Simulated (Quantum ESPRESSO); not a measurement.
Computed results, one entry a study.

```cif
data_mgco3c
_symmetry_space_group_name_H-M 'Pm-3m'
_symmetry_Int_Tables_number 221
_cell_length_a 3.7624
_cell_length_b 3.7624
_cell_length_c 3.7624
_cell_angle_alpha 90.000
_cell_angle_beta 90.000
_cell_angle_gamma 90.000
_cell_volume 53.26
loop_
_atom_site_label
_atom_site_type_symbol
_atom_site_symmetry_multiplicity
_atom_site_Wyckoff_symbol
_atom_site_fract_x
_atom_site_fract_y
_atom_site_fract_z
_atom_site_occupancy
Mg1 Mg 1 a 0.00000 0.00000 0.00000 1
Co1 Co 3 c 0.00000 0.50000 0.50000 1
C1 C 1 b 0.50000 0.50000 0.50000 1
_calc_subject 'MgCo3C: energy against a fixed spin moment'
_calc_method 'LDA; plane waves with GBRV 1.5 LDA potentials, no spin-orbit coupling (and 1 further level or step)'
_calc_program 'Quantum ESPRESSO 7.5'
_calc_settings_of_one_run 'GBRV 1.5 LDA, cutoff 544.23 eV, 8×8×8 k-mesh, 46 bands, fermi-dirac occupations, smearing width 0.1 eV, collinear spin, SCF threshold 1.00e-8, starting moments 0 2 2 2 0 μB'
_calc_cost '8 runs, 4.4 min in all on 2 MPI ranks of Intel Xeon 6975P-C (Granite Rapids), shared host (the runs of this entry)'
_calc_notes 'The run is spin-polarised, with a total moment of 0.49 μB a cell (absolute 0.62). All runs start parallel; opposed orders may lie lower.'
_calc_moment_of_the_free_run '0.50 μB a cell'
_calc_energy_at_zero_total_moment '0.482 meV a cell over the lowest'
_calc_delta_e_delta_m2_from_the_lowest_point_to_0p77_and_to_0p00_mu_b '16 and 2.0 meV/μB²'
```

[Logs and program files are shortened in this print: banners, set-up blocks, solver, clock and traceback lines can be left out without a mark of their own.]

[Logs are printed without paths, hosts, clocks, repeated set-up lines and the standing remarks that a program may print on its own settings, such as how far it seeks lower states.]

[Hosts, paths, dates, database ids (printed as entryN), source tags and the programs' standing remarks are cut or masked in the printed files.]

[Where a cell is said to come from a database of computed structures, the database is the Materials Project.]
